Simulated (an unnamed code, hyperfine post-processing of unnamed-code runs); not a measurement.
# VF4: paramagnetic NMR shifts, part 2 of 2

Aim: the shifts that the unpaired electrons of V give to the NMR lines of 19F in VF4 at 330 K.

DFT, PBEsol+U, plane-wave PAW, default files, collinear spin, scalar-relativistic.

So far. Step 2 (All moments parallel): Spin density in the ab plane at fractional z = 0.000, with atoms of V and F within 0.2 Å of it.

### 3. Reversing single moments

Above the ordering point the moments are not free: their couplings set the Weiss constant, which scales every shift. Reversing one ion measures these couplings, and shows at once how much of each shift that ion sends.

The input, input.yaml:

```yaml
crystal:
  lattice:
    - [4.565632894, 0.0, 0.0]
    - [0.0, 9.09756149, 0.0]
    - [0.0, 0.0, 3.0350834473]
  atoms:
    - { symbol: V, position: [0.5, 0.5, 0.0], spin: -0.8 }
    - { symbol: V, position: [0.0, 0.0, 0.0], spin: 0.8 }
    - { symbol: F, position: [0.2173051321, 0.6273544503, 0.0] }
    - { symbol: F, position: [0.7173051321, 0.8726455497, 0.0] }
    - { symbol: F, position: [0.3225783218, 0.4010140193, 0.5] }
    - { symbol: F, position: [0.1774216782, 0.9010140193, 0.5] }
    - { symbol: F, position: [0.8225783218, 0.0989859807, 0.5] }
    - { symbol: F, position: [0.6774216782, 0.5989859807, 0.5] }
    - { symbol: F, position: [0.2826948679, 0.1273544503, 0.0] }
    - { symbol: F, position: [0.7826948679, 0.3726455497, 0.0] }
magnetization:
  spin_polarized: true
kpoints:
  mp_grid: { grid: [5, 3, 7] }
scf:
  lower_state_search: "off"
  occupations: { method: fermi_dirac, width: 0.02 }
hamiltonian:
  xc: pbesol
  hubbard: [{ species: V, l: d, u_eff: 3.25 }]
output:
  efg: { contact_densities: true, quadrupole_moments_barn: { V: -0.052 } }
  forces: false
```

Launch:

```sh
> dft run input.yaml --threads 4 --pin off --max-ram 8192MiB --backend cpu --events-out ev --progress --plain --runs-dir out
```

The log of the run:

```text
[a pick of lines, long numbers rounded; other set-up, energy and force rows are left out]
[...]
atom   1  V  V_zz =    -4.454650   η = 0.7946   by run symmetry: allowed   C_q = +5.6011 MHz
[...]
atom   2  V  V_zz =    -4.454649   η = 0.7946   by run symmetry: allowed   C_q = +5.6011 MHz
[...]
atom   3  F  V_zz =    +2.884916   η = 0.3249   by run symmetry: allowed
[...]
atom   4  F  V_zz =    +2.884917   η = 0.3249   by run symmetry: allowed
[...]
atom   5  F  V_zz =    +7.963415   η = 0.9666   by run symmetry: allowed
[...]
atom   6  F  V_zz =    +7.963414   η = 0.9666   by run symmetry: allowed
[...]
atom   7  F  V_zz =    +7.963414   η = 0.9666   by run symmetry: allowed
[...]
atom   8  F  V_zz =    +7.963415   η = 0.9666   by run symmetry: allowed
[...]
atom   9  F  V_zz =    +2.884917   η = 0.3249   by run symmetry: allowed
[...]
atom  10  F  V_zz =    +2.884916   η = 0.3249   by run symmetry: allowed
[...]
Occupation matrices written to <dir>
```

It took 12 s on 4 threads of Arm Neoverse V2, shared host; peak memory 0.73 GiB.

The parallel state has -12174.2305 eV at zero smearing. Each flip reverses one ion with all its periodic images. It gives an energy and, by half the change of the contact field, the share of that set of ions in each shift at 330 K (ppm; atoms of one site can get unlike shares):

| atom reversed | energy (eV) | change (meV) | F(1) | F(2) |
| --- | --- | --- | --- | --- |
| V1 | -12174.2305 | 0.0 | -132 / -3.2 | -12 / 95 |

In mean-field theory Θ = ΔE (S + 1) / (6 S k_B): Θ = 0 K. Couplings between an ion and its own images are missing, and in this cell images lie no farther than 1.2 times the shortest distance between magnetic ions, so couplings that may matter are lost and this Θ is not relied on. Θ = 0 is used for the shifts.

### 4. The ladder of functionals

Spin transfer to the ligands hangs on how far the functional delocalises the open shell, so other levels show how much the fields depend on it.

Contact fields (T) with all moments parallel; times on 4 threads of Arm Neoverse V2, shared host.

| level | moment (μB) | time | F(1) | F(2) |
| --- | --- | --- | --- | --- |
| PBEsol +U V 3.25 eV | 2.00 | 7.9 s | -0.0662 | 0.0407 |
| PBEsol | 2.00 | 7.2 s | -0.0102 | 0.214 |
| PBEsol +U V 2.5 eV | 2.00 | 7.6 s | -0.0539 | 0.0757 |

### 5. Scaling to the paramagnet

The shift is δ = B · g μB (S + 1) / (3 k_B (T − Θ)) with g = 2; at 330 K and Θ = 0 K one tesla gives 2035 ppm. The anisotropy is a sum over point dipoles on the V ions, scaled alike; on atoms bound to V, spin in their own p shell adds an anisotropy that this leaves out.

| site | nucleus | δ_iso (ppm) | reduced anisotropy (ppm) | asymmetry |
| --- | --- | --- | --- | --- |
| F(1) | 19F | -135 | 710 | 0.05 |
| F(2) | 19F | 83 | -492 | 0.64 |

The reduced anisotropy is δ_zz − δ_iso, with zz the principal value farthest from δ_iso. The Weiss constant adds its own doubt: exchange couplings from semilocal functionals with a U can miss even their sign, and a Θ lower by 100 K would lower every shift by 23 %.

19F MAS at 11.7 T (468.9 MHz), 62.5 kHz, 330 K; contact and dipolar shift alone, no orbital or quadrupolar part; lines under 1.5 % of the strongest are left out. Lines of the NMR spectrum (strongest = 100):

| position (ppm) | label | intensity |
| --- | --- | --- |
| -667.9 | F(1) -4 | 4.6 |
| -583.5 | F(2) -5 | 1.7 |
| -534.6 | F(1) -3 | 27 |
| -450.2 | F(2) -4 | 7.0 |
| -401.3 | F(1) -2 | 88 |
| -316.9 | F(2) -3 | 23 |
| -268.0 | F(1) -1 | 74 |
| -183.7 | F(2) -2 | 46 |
| -134.7 | F(1) centre | 41 |
| -50.4 | F(2) -1 | 52 |
| -1.5 | F(1) +1 | 10 |
| 82.9 | F(2) centre | 61 |
| 131.8 | F(1) +2 | 43 |
| 216.2 | F(2) +1 | 100 |
| 265.1 | F(1) +3 | 29 |
| 349.5 | F(2) +2 | 45 |
| 398.4 | F(1) +4 | 24 |
| 482.8 | F(2) +3 | 15 |
| 531.7 | F(1) +5 | 10 |
| 616.1 | F(2) +4 | 3.4 |
| 665.0 | F(1) +6 | 3.4 |

### 6. A run that failed

One trial run was spoilt on purpose (a U on a shell that isn't there).

input.yaml: that of step 3 with these lines changed.

```diff
@@ -6,4 +6,4 @@
   atoms:
-    - { symbol: V, position: [0.5, 0.5, 0.0], spin: -0.8 }
-    - { symbol: V, position: [0.0, 0.0, 0.0], spin: 0.8 }
+    - { symbol: V, position: [0.5, 0.5, 0.0], spin: 1.0 }
+    - { symbol: V, position: [0.0, 0.0, 0.0], spin: 1.0 }
     - { symbol: F, position: [0.2173051321, 0.6273544503, 0.0] }
@@ -23,7 +23,8 @@
   occupations: { method: fermi_dirac, width: 0.02 }
+  max_iter: 80
 hamiltonian:
   xc: pbesol
-  hubbard: [{ species: V, l: d, u_eff: 3.25 }]
+  hubbard: { sites: [{ species: V, l: f, u_eff: 30.0 }] }
 output:
   efg: { contact_densities: true, quadrupole_moments_barn: { V: -0.052 } }
-  forces: false
+  forces: true
```

The log of the run:

```text
Error: inconsistent input (hamiltonian.hubbard.sites[].l, hamiltonian.hubbard.sites[].shell): the file of V doesn't list 4f, and it can't be added: PBE doesn't bind the shell 4f of the free atom, whose level lies at +1.07 eV. Type an atom or ion with it (hamiltonian.pseudopotentials.projection_atoms), take another file or name another shell
```

Elapsed: 0.12 s, on 4 threads; peak memory 0.08 GiB.

The program refused it. It gives no fields.

### 7. Outcome

```
spin of V                                    : 0.50
Weiss constant, mean field (rough, not used) : 0 K
19F contact shift at 330 K, Θ = 0 K          : -135, 83 ppm
```

In words: At 330 K the V moments shift 19F on F(1) by -135 ppm and 19F on F(2) by 83 ppm, scaled with a pure Curie law. No measured Weiss constant is at hand, and the one from single flips is too rough to scale with, so the shifts are given for a pure Curie law; each 30 K of Θ would move them by about 9 %. Over the levels shown that keep the moment, the field at F(1) runs from -0.0662 T (PBEsol +U V 3.25 eV) to -0.0102 T (PBEsol). 1 further run of this session (trial settings, or flips that did not finish) is not shown. All this holds only well above the ordering temperature and the strongest exchange, neither of which is computed. The orbital (chemical) shift and the pseudocontact shift from g anisotropy are not included. The moment is taken as spin only; V in this state can carry an orbital part, which tends to lower the real effective moment. For anions bound to the magnetic ion the point-dipole anisotropy lacks the spin in their own p orbitals, and their lines are broad and relax fast. On F(1) and F(2) total and valence fields differ by over a quarter of the total (by up to 9.9 times the total); that core part hangs on the functional and on the program's treatment of the cores, and where it exceeds the total neither size nor sign of the shift is settled. The dipole sum is for a spherical crystallite; bulk susceptibility, which broadens real lines, is left out.

[Logs are printed without paths, hosts, clocks, repeated set-up lines and the standing remarks that a program may print on its own settings, such as how far it seeks lower states.]

[Hosts, paths, dates, database ids (printed as entryN), source tags and the programs' standing remarks are cut or masked in the printed files.]
